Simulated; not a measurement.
# O_i (7-fold void) (+1) in a 64-atom cell of Li3VO4 (Pmn2_1)

How does the lattice of Li3VO4 (Pmn2_1) respond to O_i (7-fold void) at charge +1, and which states lie at the filling edge? The model is a cell of 64 host atoms with 1 O put in.

Calculated with an electronic-structure code; plane-wave PAW DFT, PBEsol; relaxation and single points of a defect supercell at fixed charge in a uniform background.

### 1. Set-up

The cell holds 65 atoms: 24 Li, 8 V and 33 O. Its edges and angles: a = 9.648 Å, b = 9.648 Å, c = 9.648 Å, α = 98.7°, β = 111.7°, γ = 118.7°. It derives from Li3VO4 (space group Pmn2_1). Nearest the centre at fractional (0.656, 0.388, 0.268): O65 at 0.00 Å, O37 at 2.05 Å, Li4 at 2.06 Å, Li15 at 2.06 Å, O47 at 2.07 Å, O51 at 2.07 Å, Li23 at 2.08 Å, V28 at 2.27 Å. The cell carries charge +1.

Known beforehand: the electronic dielectric constant, (3.25, 3.13, 3.33), and the static one, (6.65, 6.29, 7.70), from a response run on this crystal (DFPT, PBEsol) at that run's own cell.

The cell's shortest repeat is 9.6 Å.

Spin is on, and the cell's moment is fixed at 1 μB.

### 2. Relaxation, PBEsol

Each atom starts 0.05 Å or so off its site in a random direction: a symmetric start keeps its symmetry, and would miss off-centre moves and Jahn–Teller distortions. Forces are taken at one point at (¼, ¼, ¼). The cell holds 1 electron fewer than the neutral one, with a uniform background that keeps it neutral on the whole. The electron count is odd, so at least one spin is unpaired; this run locks the moment at 1 μB.

File qp1_M1.relax/input.yaml:

```yaml
crystal:
  lattice:
    - [-6.28601216, 5.41796067, 4.92165736]
    - [6.28601216, -5.41796067, 4.92165736]
    - [6.28601216, 5.41796067, -4.92165736]
  atoms:
    - { symbol: Li, position: [0.33914451, 0.12883353, 0.45779915] }
    - { symbol: Li, position: [0.33914451, 0.62883353, 0.95779915] }
    - { symbol: Li, position: [0.83914451, 0.12883353, 0.95779915] }
    - { symbol: Li, position: [0.83914451, 0.62883353, 0.45779915] }
    - { symbol: Li, position: [0.42103438, 0.38134536, 0.29220085] }
    - { symbol: Li, position: [0.42103438, 0.88134536, 0.79220085] }
    - { symbol: Li, position: [0.92103438, 0.38134536, 0.79220085] }
    - { symbol: Li, position: [0.92103438, 0.88134536, 0.29220085] }
    - { symbol: Li, position: [0.42103438, 0.12883353, 0.03968902] }
    - { symbol: Li, position: [0.42103438, 0.62883353, 0.53968902] }
    - { symbol: Li, position: [0.92103438, 0.12883353, 0.53968902] }
    - { symbol: Li, position: [0.92103438, 0.62883353, 0.03968902] }
    - { symbol: Li, position: [0.33914451, 0.38134536, 0.71031098] }
    - { symbol: Li, position: [0.33914451, 0.88134536, 0.21031098] }
    - { symbol: Li, position: [0.83914451, 0.38134536, 0.21031098] }
    - { symbol: Li, position: [0.83914451, 0.88134536, 0.71031098] }
    - { symbol: Li, position: [0.08861835, 0.25533765, 0.33328069] }
    - { symbol: Li, position: [0.08861835, 0.75533765, 0.83328069] }
    - { symbol: Li, position: [0.58861835, 0.25533765, 0.83328069] }
    - { symbol: Li, position: [0.58861835, 0.75533765, 0.33328069] }
    - { symbol: Li, position: [0.17205696, 0.25533765, 0.91671931] }
    - { symbol: Li, position: [0.17205696, 0.75533765, 0.41671931] }
    - { symbol: Li, position: [0.67205696, 0.25533765, 0.41671931] }
    - { symbol: Li, position: [0.67205696, 0.75533765, 0.91671931] }
    - { symbol: V, position: [0.08546854, 0.00052658, 0.08494196] }
    - { symbol: V, position: [0.08546854, 0.50052658, 0.58494196] }
    - { symbol: V, position: [0.58546854, 0.00052658, 0.58494196] }
    - { symbol: V, position: [0.58546854, 0.50052658, 0.08494196] }
    - { symbol: V, position: [0.16558462, 0.00052658, 0.66505804] }
    - { symbol: V, position: [0.16558462, 0.50052658, 0.16505804] }
    - { symbol: V, position: [0.66558462, 0.00052658, 0.16505804] }
    - { symbol: V, position: [0.66558462, 0.50052658, 0.66505804] }
    - { symbol: O, position: [0.21519257, 0.1676592, 0.27234663] }
    - { symbol: O, position: [0.21519257, 0.6676592, 0.77234663] }
    - { symbol: O, position: [0.71519257, 0.1676592, 0.77234663] }
    - { symbol: O, position: [0.71519257, 0.6676592, 0.27234663] }
    - { symbol: O, position: [0.41314872, 0.32682811, 0.08632061] }
    - { symbol: O, position: [0.41314872, 0.82682811, 0.58632061] }
    - { symbol: O, position: [0.91314872, 0.32682811, 0.58632061] }
    - { symbol: O, position: [0.91314872, 0.82682811, 0.08632061] }
    - { symbol: O, position: [0.21519257, 0.44284594, 0.54753337] }
    - { symbol: O, position: [0.21519257, 0.94284594, 0.04753337] }
    - { symbol: O, position: [0.71519257, 0.44284594, 0.04753337] }
    - { symbol: O, position: [0.71519257, 0.94284594, 0.54753337] }
    - { symbol: O, position: [0.14531257, 0.44284594, 0.97765337] }
    - { symbol: O, position: [0.14531257, 0.94284594, 0.47765337] }
    - { symbol: O, position: [0.64531257, 0.44284594, 0.47765337] }
    - { symbol: O, position: [0.64531257, 0.94284594, 0.97765337] }
    - { symbol: O, position: [0.14531257, 0.1676592, 0.70246663] }
    - { symbol: O, position: [0.14531257, 0.6676592, 0.20246663] }
    - { symbol: O, position: [0.64531257, 0.1676592, 0.20246663] }
    - { symbol: O, position: [0.64531257, 0.6676592, 0.70246663] }
    - { symbol: O, position: [0.37002561, 0.05452162, 0.81550399] }
    - { symbol: O, position: [0.37002561, 0.55452162, 0.31550399] }
    - { symbol: O, position: [0.87002561, 0.05452162, 0.31550399] }
    - { symbol: O, position: [0.87002561, 0.55452162, 0.81550399] }
    - { symbol: O, position: [0.48901763, 0.05452162, 0.43449601] }
    - { symbol: O, position: [0.48901763, 0.55452162, 0.93449601] }
    - { symbol: O, position: [0.98901763, 0.05452162, 0.93449601] }
    - { symbol: O, position: [0.98901763, 0.55452162, 0.43449601] }
    - { symbol: O, position: [0.49050749, 0.32682811, 0.66367939] }
    - { symbol: O, position: [0.49050749, 0.82682811, 0.16367939] }
    - { symbol: O, position: [0.99050749, 0.32682811, 0.16367939] }
    - { symbol: O, position: [0.99050749, 0.82682811, 0.66367939] }
    - { symbol: O, position: [0.655866, 0.388351, 0.267515] }
  host:
    repeats: [1, 1, 1]
    atoms:
      - { symbol: Li, position: [0.33914451, 0.12883353, 0.45779915] }
      - { symbol: Li, position: [0.33914451, 0.62883353, 0.95779915] }
      # ... 62 more atoms of the perfect host
total_charge: 1
basis:
  ecutwfc: 420
  xc_grid: 2
hamiltonian:
  xc: pbesol
kpoints:
  mp_grid: { grid: [1, 1, 1], shift: [0.25, 0.25, 0.25] }
magnetization:
  spin_polarized: true
  initial_magnetization: 1
  spin_locking: { lock_magnetization: hard }
scf:
  occupations: { method: fixed }
  max_iter: 60
output:
  forces: true
  charged_corrections:
    epsilon: [3.25, 3.13, 3.33]
    static_epsilon: [6.65, 6.29, 7.7]
    defect_position: [0.655866, 0.388351, 0.267515]
relax:
  f_tol: 0.02
  max_steps: 80
  random_displacement: { amplitude: 0.05, seed: 8060 }
checkpoint:
  write: "../qp1_M1.relax.run"
  compress: false
  write_wavefunctions: true
  write_every: 100000
```

Command:

```sh
> dft run input.yaml --threads 4 --pin off --max-ram 7536MiB --backend cpu --events-out ev --progress --plain --runs-dir out
```

Numbers of over 12 decimals in the logs are rounded to 6 here.

The program printed:

```text
[... repeated set-up lines and file paths are left out, and long positions are rounded to six places ...]
Engine: dft, aarch64-unknown-linux-gnu
Pseudopotentials: kind: paw
Pseudopotential: Li, paw, valence charge 3, recommended cutoff 420 eV (normal), Li.paw
Pseudopotential: V, paw, valence charge 13, recommended cutoff 420 eV (normal), V.paw
Pseudopotential: O, paw, valence charge 6, recommended cutoff 420 eV (normal), O.paw
Functional definition: PBEsol
  exchange = pbesol_x
  correlation = pbesol_c
Crystal: 65 atoms, lattice volume = 670.475 Å³
Basis set: ecut = 420 eV, 13091 PW (Γ), exchange–correlation on 144×144×144 points (8 copies of the dense FFT grid, shifted against one another)
Bands: 252, of which v1, the nominal top of the filled ones, is band 187 counted from 1 (186 counted from 0)
Symmetry: 1 space group operations
k-points: 1
Non-local potential: Li, projectors of the file, l = 0: 3, l = 1: 2, l = 2: 1
Non-local potential: V, projectors of the file, l = 0: 3, l = 1: 2, l = 2: 3, l = 3: 1
Non-local potential: O, projectors of the file, l = 0: 2, l = 1: 2, l = 2: 1
PAW form: soft (Blöchl's): semilocal exchange-correlation on the pseudo side does not see the compensation charge
PAW frozen core: V, regenerated for the run's functional, and the local potential with it (the file was generated under x = pbe(κ = 0.804, μ = 0.219515), c = pbe(β = 0.066725))
PAW frozen core: O, regenerated for the run's functional, and the local potential with it (the file was generated under x = pbe(κ = 0.804, μ = 0.219515), c = pbe(β = 0.066725))
PAW one-centre angular grid: Li, 110 points (default); XC on 64 Gauss nodes
PAW one-centre angular grid: V, 590 points (default); XC on 64 Gauss nodes
PAW one-centre angular grid: O, 110 points (default); XC on 64 Gauss nodes
Initial density: superposition of atomic densities (chi_scale 0.1, normalization cell, long waves kept (reshape's long-wave potential 0.27 eV rms))
Starting moments: Σ|m| = 1 μB on 65 of 65 sites
Initial wavefunctions: pseudopotential atomic-orbital guess
Functional: x = pbesol(κ = 0.804, μ = 0.123457), c = pbesol(β = 0.046)
SCF iter   1: F=—  HF=-46552.559596 eV  |F-HF|=—  |Δ(HF+E_count)|=         —  Δρ=8.52e-2 (↑8.52e-2 ↓7.77e-2)  dr2=3.11e2  dr2_m=5.36e-1  M=1.000 μB ∫|m|=1.043 μB  β_m=0.30  ethr=3.10e-3  ⟨swp⟩=4.0  Hψ=1282  notcnv=0  defer=100
preconditioner: auto → Resta (q_TF=auto, 2.474 Å⁻¹)  ε∞=5.1  [insulator: Δε(μ)=0.047 eV  Ē_g=11.429 eV  n_scr=170 (ndim 8)  ℏωp=23.2 eV  f_vac=0.000  ε∞_Penn≈5.1]
spin=Collinear: Resta preconditioning applied to the charge; magnetization (m = ρ↑ − ρ↓) channel mixes plain (no charge-response kernel on spin).
SCF iter   2: F=—  HF=-46543.788913 eV  |F-HF|=—  |Δ(HF+E_count)|=    8.77e0  Δρ=5.77e-2 (↑5.62e-2 ↓5.77e-2)  dr2=1.19e2  dr2_m=4.40e-1  M=1.000 μB ∫|m|=1.067 μB  β_m=0.25  ethr=3.10e-3  ⟨swp⟩=3.0  Hψ=1171  notcnv=0  defer=122
SCF iter   3: F=—  HF=-46532.524987 eV  |F-HF|=—  |Δ(HF+E_count)|=    1.13e1  Δρ=2.93e-2 (↑2.93e-2 ↓2.68e-2)  dr2=1.90e1  dr2_m=4.83e-1  M=1.000 μB ∫|m|=1.069 μB  β_m=0.37  ethr=3.10e-3  ⟨swp⟩=3.0  Hψ=897  notcnv=0  defer=120
SCF iter   4: F=—  HF=-46530.392219 eV  |F-HF|=—  |Δ(HF+E_count)|=    2.13e0  Δρ=2.04e-2 (↑2.04e-2 ↓1.75e-2)  dr2=6.74e0  dr2_m=3.47e-1  M=1.000 μB ∫|m|=1.090 μB  β_m=0.41  ethr=3.10e-3  ⟨swp⟩=2.0  Hψ=837  notcnv=0  defer=122
SCF iter   5: F=—  HF=-46530.394915 eV  |F-HF|=—  |Δ(HF+E_count)|=   2.70e-3  Δρ=1.76e-2 (↑1.76e-2 ↓1.37e-2)  dr2=4.79e0  dr2_m=2.84e-1  M=1.000 μB ∫|m|=1.373 μB  β_m=0.40  ethr=1.81e-3  ⟨swp⟩=2.0  Hψ=759  notcnv=0  defer=118
SCF iter   6: F=—  HF=-46530.243559 eV  |F-HF|=—  |Δ(HF+E_count)|=   1.51e-1  Δρ=1.71e-2 (↑1.71e-2 ↓1.16e-2)  dr2=2.89e0  dr2_m=2.91e-1  M=1.000 μB ∫|m|=1.618 μB  β_m=0.40  ethr=1.28e-3  ⟨swp⟩=2.0  Hψ=654  notcnv=0  defer=125
SCF iter   7: F=—  HF=-46530.210521 eV  |F-HF|=—  |Δ(HF+E_count)|=   3.30e-2  Δρ=8.61e-3 (↑8.61e-3 ↓4.56e-3)  dr2=6.64e-1  dr2_m=1.06e-1  M=1.000 μB ∫|m|=1.836 μB  β_m=0.44  ethr=7.76e-4  ⟨swp⟩=2.0  Hψ=659  notcnv=0  defer=124
SCF iter   8: F=—  HF=-46530.263692 eV  |F-HF|=—  |Δ(HF+E_count)|=   5.32e-2  Δρ=4.04e-3 (↑4.04e-3 ↓3.49e-3)  dr2=1.92e-1  dr2_m=3.74e-2  M=1.000 μB ∫|m|=1.955 μB  β_m=0.46  ethr=1.78e-4  ⟨swp⟩=2.0  Hψ=689  notcnv=0  defer=125
SCF iter   9: F=—  HF=-46530.279764 eV  |F-HF|=—  |Δ(HF+E_count)|=   1.61e-2  Δρ=2.63e-3 (↑2.51e-3 ↓2.63e-3)  dr2=7.79e-2  dr2_m=2.54e-2  M=1.000 μB ∫|m|=2.021 μB  β_m=0.48  ethr=5.15e-5  ⟨swp⟩=2.5  Hψ=835  notcnv=0  defer=127
SCF iter  10: F=—  HF=-46530.295532 eV  |F-HF|=—  |Δ(HF+E_count)|=   1.58e-2  Δρ=1.88e-3 (↑1.73e-3 ↓1.88e-3)  dr2=1.96e-2  dr2_m=1.50e-2  M=1.000 μB ∫|m|=2.067 μB  β_m=0.56  ethr=2.09e-5  ⟨swp⟩=2.5  Hψ=699  notcnv=0  defer=127
SCF iter  11: F=—  HF=-46530.307354 eV  |F-HF|=—  |Δ(HF+E_count)|=   1.18e-2  Δρ=1.79e-3 (↑1.79e-3 ↓1.21e-3)  dr2=7.69e-3  dr2_m=1.19e-2  M=1.000 μB ∫|m|=2.095 μB  β_m=0.78  ethr=5.27e-6  ⟨swp⟩=2.0  Hψ=649  notcnv=0  defer=127
SCF iter  12: F=—  HF=-46530.321030 eV  |F-HF|=—  |Δ(HF+E_count)|=   1.37e-2  Δρ=1.72e-3 (↑1.72e-3 ↓1.53e-3)  dr2=2.84e-2  dr2_m=1.01e-2  M=1.000 μB ∫|m|=2.158 μB  β_m=0.59  ethr=2.06e-6  ⟨swp⟩=2.5  Hψ=771  notcnv=0  defer=127
SCF iter  13: F=—  HF=-46530.330032 eV  |F-HF|=—  |Δ(HF+E_count)|=   9.00e-3  Δρ=1.24e-3 (↑1.24e-3 ↓1.13e-3)  dr2=8.39e-3  dr2_m=6.91e-3  M=1.000 μB ∫|m|=2.192 μB  β_m=0.79  ethr=2.06e-6  ⟨swp⟩=3.0  Hψ=792  notcnv=0  defer=127
SCF iter  14: F=—  HF=-46530.343143 eV  |F-HF|=—  |Δ(HF+E_count)|=   1.31e-2  Δρ=1.51e-3 (↑8.67e-4 ↓1.51e-3)  dr2=2.28e-2  dr2_m=3.69e-3  M=1.000 μB ∫|m|=2.276 μB  β_m=0.72  ethr=2.06e-6  ⟨swp⟩=3.0  Hψ=829  notcnv=0  defer=127
SCF iter  15: F=—  HF=-46530.346594 eV  |F-HF|=—  |Δ(HF+E_count)|=   3.45e-3  Δρ=9.19e-4 (↑9.17e-4 ↓9.19e-4)  dr2=7.84e-3  dr2_m=2.50e-3  M=1.000 μB ∫|m|=2.333 μB  β_m=0.90  ethr=2.06e-6  ⟨swp⟩=3.0  Hψ=951  notcnv=0  defer=127
SCF iter  16: F=—  HF=-46530.348612 eV  |F-HF|=—  |Δ(HF+E_count)|=   2.02e-3  Δρ=9.36e-4 (↑9.36e-4 ↓7.50e-4)  dr2=1.33e-2  dr2_m=1.08e-3  M=1.000 μB ∫|m|=2.312 μB  β_m=0.74  ethr=2.06e-6  ⟨swp⟩=2.0  Hψ=697  notcnv=0  defer=127
SCF iter  17: F=—  HF=-46530.347409 eV  |F-HF|=—  |Δ(HF+E_count)|=   1.20e-3  Δρ=8.01e-4 (↑8.01e-4 ↓5.01e-4)  dr2=4.09e-3  dr2_m=8.97e-4  M=1.000 μB ∫|m|=2.302 μB  β_m=0.68  ethr=2.06e-6  ⟨swp⟩=2.0  Hψ=757  notcnv=0  defer=127
SCF iter  18: F=—  HF=-46530.348229 eV  |F-HF|=—  |Δ(HF+E_count)|=   8.20e-4  Δρ=3.02e-4 (↑2.73e-4 ↓3.02e-4)  dr2=4.98e-4  dr2_m=4.04e-4  M=1.000 μB ∫|m|=2.336 μB  β_m=0.84  ethr=1.10e-6  ⟨swp⟩=2.0  Hψ=685  notcnv=0  defer=127
[...]
relax step  10: F+E_penalty+E_count = -46534.28489784 eV  Δ(F+E_penalty+E_count) = -2.861e-2 eV  max|allowed force component| = 4.801e-1 eV/Å  Δτ_max = 0.1929 Å  (10 SCF iters, dr2 threshold 2.09e-5 eV, accepted)
relax step  11: F+E_penalty+E_count = -46534.30468691 eV  Δ(F+E_penalty+E_count) = -1.979e-2 eV  max|allowed force component| = 1.676e-1 eV/Å  Δτ_max = 0.0656 Å  (8 SCF iters, dr2 threshold 2.52e-5 eV, accepted)
relax step  12: F+E_penalty+E_count = -46534.30760641 eV  Δ(F+E_penalty+E_count) = -2.920e-3 eV  max|allowed force component| = 8.278e-2 eV/Å  Δτ_max = 0.0243 Å  (9 SCF iters, dr2 threshold 3.42e-6 eV, accepted)
relax step  13: F+E_penalty+E_count = -46534.30846922 eV  Δ(F+E_penalty+E_count) = -8.628e-4 eV  max|allowed force component| = 4.665e-2 eV/Å  Δτ_max = 0.0278 Å  (10 SCF iters, dr2 threshold 8.35e-7 eV, accepted)
relax step  14: F+E_penalty+E_count = -46534.30870484 eV  Δ(F+E_penalty+E_count) = -2.356e-4 eV  max|allowed force component| = 6.316e-2 eV/Å  Δτ_max = 0.0226 Å  (8 SCF iters, dr2 threshold 5.31e-7 eV, accepted)
relax step  15: F+E_penalty+E_count = -46534.30898428 eV  Δ(F+E_penalty+E_count) = -2.794e-4 eV  max|allowed force component| = 1.266e-2 eV/Å  Δτ_max = 0.0191 Å  (7 SCF iters, dr2 threshold 1.27e-6 eV, accepted)
iter 1 solved again at ethr=1.50e-10 eV; its pass at ethr=3.10e-3 eV (dr2=5.60e-7 eV) is discarded
SCF iter   1: F=—  HF=-46534.308985 eV  |F-HF|=—  |Δ(HF+E_count)|=         —  Δρ=4.77e-6 (↑4.77e-6 ↓4.74e-6)  dr2=5.62e-7  dr2_m=2.42e-8  M=1.000 μB ∫|m|=1.118 μB  β_m=0.30  ethr=1.50e-10  ⟨swp⟩=1.0  Hψ=1150  notcnv=0  defer=122
SCF iter   2: F=—  HF=-46534.308985 eV  |F-HF|=—  |Δ(HF+E_count)|=   1.52e-8  Δρ=2.74e-6 (↑2.40e-6 ↓2.74e-6)  dr2=1.35e-7  dr2_m=1.30e-8  M=1.000 μB ∫|m|=1.118 μB  β_m=0.30  ethr=1.50e-10  ⟨swp⟩=2.0  Hψ=534  notcnv=0  defer=122
iter 3 did not close the SCF: its close was put off for a magnetic moment that had not settled (scf_convergence_deferred on its scf_iter line)
SCF iter   3: F=-46534.308985 eV  HF=-46534.308985 eV  |F-HF|=2.87e-8  |Δ(HF+E_count)|=   1.68e-8  Δρ=1.92e-6 (↑1.80e-6 ↓1.92e-6)  dr2=7.10e-8  dr2_m=7.70e-9  M=1.000 μB ∫|m|=1.118 μB  β_m=0.58  ethr=2.68e-11  ⟨swp⟩=2.5  Hψ=888  notcnv=0
iter 4 did not close the SCF: its close was put off for a magnetic moment that had not settled (scf_convergence_deferred on its scf_iter line)
SCF iter   4: F=-46534.308985 eV  HF=-46534.308985 eV  |F-HF|=4.59e-8  |Δ(HF+E_count)|=   4.11e-8  Δρ=1.81e-6 (↑1.47e-6 ↓1.81e-6)  dr2=7.22e-8  dr2_m=1.95e-9  M=1.000 μB ∫|m|=1.118 μB  β_m=0.41  ethr=1.90e-11  ⟨swp⟩=1.5  Hψ=1179  notcnv=0
SCF iter   5: F=-46534.308985 eV  HF=-46534.308985 eV  |F-HF|=8.73e-10  |Δ(HF+E_count)|=  4.37e-10  Δρ=3.72e-7 (↑3.17e-7 ↓3.72e-7)  dr2=4.10e-9  dr2_m=5.68e-11  M=1.000 μB ∫|m|=1.118 μB  ethr=1.90e-11  ⟨swp⟩=1.5  Hψ=1156  notcnv=0
SCF 16 converged in 5 iterations: F = -46534.308985 eV  dr2 = 4.10e-9
relax step  16: F+E_penalty+E_count = -46534.30898464 eV  Δ(F+E_penalty+E_count) = -3.597e-7 eV  max|allowed force component| = 1.278e-2 eV/Å  Δτ_max = 0.0000 Å  (5 SCF iters, accepted)
NSCF: frozen V_eff on 1 k-points
the band table was solved once a step of the walk had ended and its energy, with any forces and stress, was formed, with the checks that follow a solve (2119 applications of the Hamiltonian). They found nothing against the state; [...]
SCF converged after 5 iterations
Magnetization: 1.0000 μB (187.0000 up, 186.0000 down)
Absolute magnetization: 1.1207 μB (∫|ρ↑−ρ↓|, with the PAW one-centre terms)
Spin contamination: 0.0032 ħ² per cell (⟨S²⟩ above its minimum at these occupations)
Per-site moments (μB) at R_I (Å): [(4.5530751399894894e-5, 0.800505), (-9.049454212670847e-5, 0.800084), (3.3992109159093232e-6, 0.796760), [... 62 left out ...]
Free energy (F): -46534.308985 eV
Harris-Foulkes:  -46534.308985 eV  (|F-HF|=8.73e-10)
Internal energy: -46534.308985 eV  (E = F + TS)
E sigma→0 (E₀):  -46534.308985 eV
Fermi energy:    3.315747 (↑ 3.226963, ↓ 3.315747) eV
--- Per-component energies (eV) ---
  E_band       = -4933.495025
  E_kinetic    = 8996.652628
  E_local      = -29326.739818  (includes V_loc(G=0)·N_el)
  E_nonlocal   = 407.640982
  E_hartree    = 11362.308522
  E_xc         = -3696.939085
  E_vxc        = -4736.365862  (∫ρ·V_xc dr)
  E_paw        = -14164.839510  (= ΣΔE_a)
  E_vpaw       = -2999.384298  (= ΣTr[D̂ρ^β])
  E_aug_tail   = 0.083412  (compensation charges beyond the density's cutoff)
  E_ewald      = -20114.838050
  E_core_change = 2.361934  (= ΣΔE_core)
  E_smearing   = -0.000000  (= −TS)
  E_closure    = -0.000000  (closes the sum)
  E_deformation_potential = 15.166494  (in the stress; not in F)
  Σ components = -46534.308985   (vs F -46534.308985, Δ=0.00e0)
--- Forces (eV/Å), atoms counted from 1 ---
  atom   1  Li     0.00035397    -0.00005066     0.00017625
  atom   2  Li    -0.00254430     0.00002727    -0.00172549
  [... 1 atom left out ...]
  atom   4  Li     0.00241352     0.00130188     0.00136784
  atom   5  Li    -0.00100754    -0.00022400    -0.00045674
  [... 3 atoms left out ...]
  atom   9  Li     0.00116057    -0.00002445    -0.00005471
  [... 5 atoms left out ...]
  atom  15  Li    -0.00161408     0.00197002     0.00113778
  [... 7 atoms left out ...]
  atom  23  Li    -0.00006280     0.00066165    -0.00052062
  [... 4 atoms left out ...]
  atom  28  V      0.00003694    -0.00718890    -0.00225049
  [... 8 atoms left out ...]
  atom  37  O     -0.00077055    -0.00407710     0.01208393
  [... 9 atoms left out ...]
  atom  47  O      0.00218857     0.00243078    -0.00042765
  [... 3 atoms left out ...]
  atom  51  O     -0.00191394     0.00219467     0.00090322
  [... 13 atoms left out ...]
  atom  65  O     -0.00016625     0.01277958    -0.00798087
  max |Σ_I F_I| component: 9.07e-5 eV/Å
--- Charged-cell corrections in eV (Makov–Payne, q = +1.000 e, ε = [6.650, 6.290, 7.700]) ---
  F (periodic)     = -46534.308985  (uncorrected; the corrections below are reported, never added to it)
  E_corr1          = +0.345639  (monopole, q²α_M/2ε̄L, of the cell on which ε is isotropic)
  F Makov-Payne    = -46533.963346  (F + E_corr1; no measured alignment; for a localised charge, not one spread in a band: unchecked)
  no potential alignment in this run, which stands beside a crystal: run the host's input off dft write-host-input, and read the two finished runs by dft place-levels (neither reads a slab, a wire or a sheet, whose cell leaves a vacuum)
--- Band table (eV) ---
  k-point 0 ↑: bands = ["-60.1952", "-59.6427", "-59.6125", "-59.6058", [... 244 left out ...] "13.8897", "13.9418", "13.9808", "14.0812"]
  k-point 0 ↓: bands = ["-60.2121", "-59.6432", "-59.6163", "-59.6086", [... 244 left out ...] "13.8934", "13.9503", "13.9884", "14.0912"]
--- Relaxed structure (16 steps of the walk, 16 accepted, 0 SCFs on fresh bases) ---
  F+E_penalty+E_count = -46534.30898464 eV   max|allowed force component| = 1.278e-2 eV/Å
  atoms:
    - { symbol: Li, position: [0.344242, 0.127170, 0.462913] }
    - { symbol: Li, position: [0.345099, 0.633177, 0.959438] }
    [... 1 atom left out ...]
    - { symbol: Li, position: [0.846183, 0.630983, 0.463063] }
    - { symbol: Li, position: [0.420134, 0.382606, 0.327952] }
    [... 3 atoms left out ...]
    - { symbol: Li, position: [0.419911, 0.091230, 0.037998] }
    [... 5 atoms left out ...]
    - { symbol: Li, position: [0.845918, 0.383529, 0.215364] }
    [... 7 atoms left out ...]
    - { symbol: Li, position: [0.679088, 0.257438, 0.422045] }
    [... 4 atoms left out ...]
    - { symbol: V, position: [0.602976, 0.516528, 0.087218] }
    [... 8 atoms left out ...]
    - { symbol: O, position: [0.362093, 0.332577, 0.034207] }
    [... 9 atoms left out ...]
    - { symbol: O, position: [0.653816, 0.446057, 0.485076] }
    [... 3 atoms left out ...]
    - { symbol: O, position: [0.654088, 0.168974, 0.208440] }
    [... 13 atoms left out ...]
    - { symbol: O, position: [0.479026, 0.322258, 0.154736] }
```

Wall time 5.3 min (4 threads of Arm Neoverse V1, shared host); peak memory 2.1 GiB.

(Continued in part 2 of 2.)

[Logs are printed without paths, hosts, clocks, repeated set-up lines and the standing remarks that a program may print on its own settings, such as how far it seeks lower states.]

[Hosts, paths, dates, database ids (printed as entryN), source tags and the programs' standing remarks are cut or masked in the printed files.]

[A defect's name tells the site on which it was built; relaxed atoms can leave that site.]

[For some hosts the program warned that the k-mesh of the response run may be too coarse for force constants and the static dielectric constant; such warnings are not shown here.]
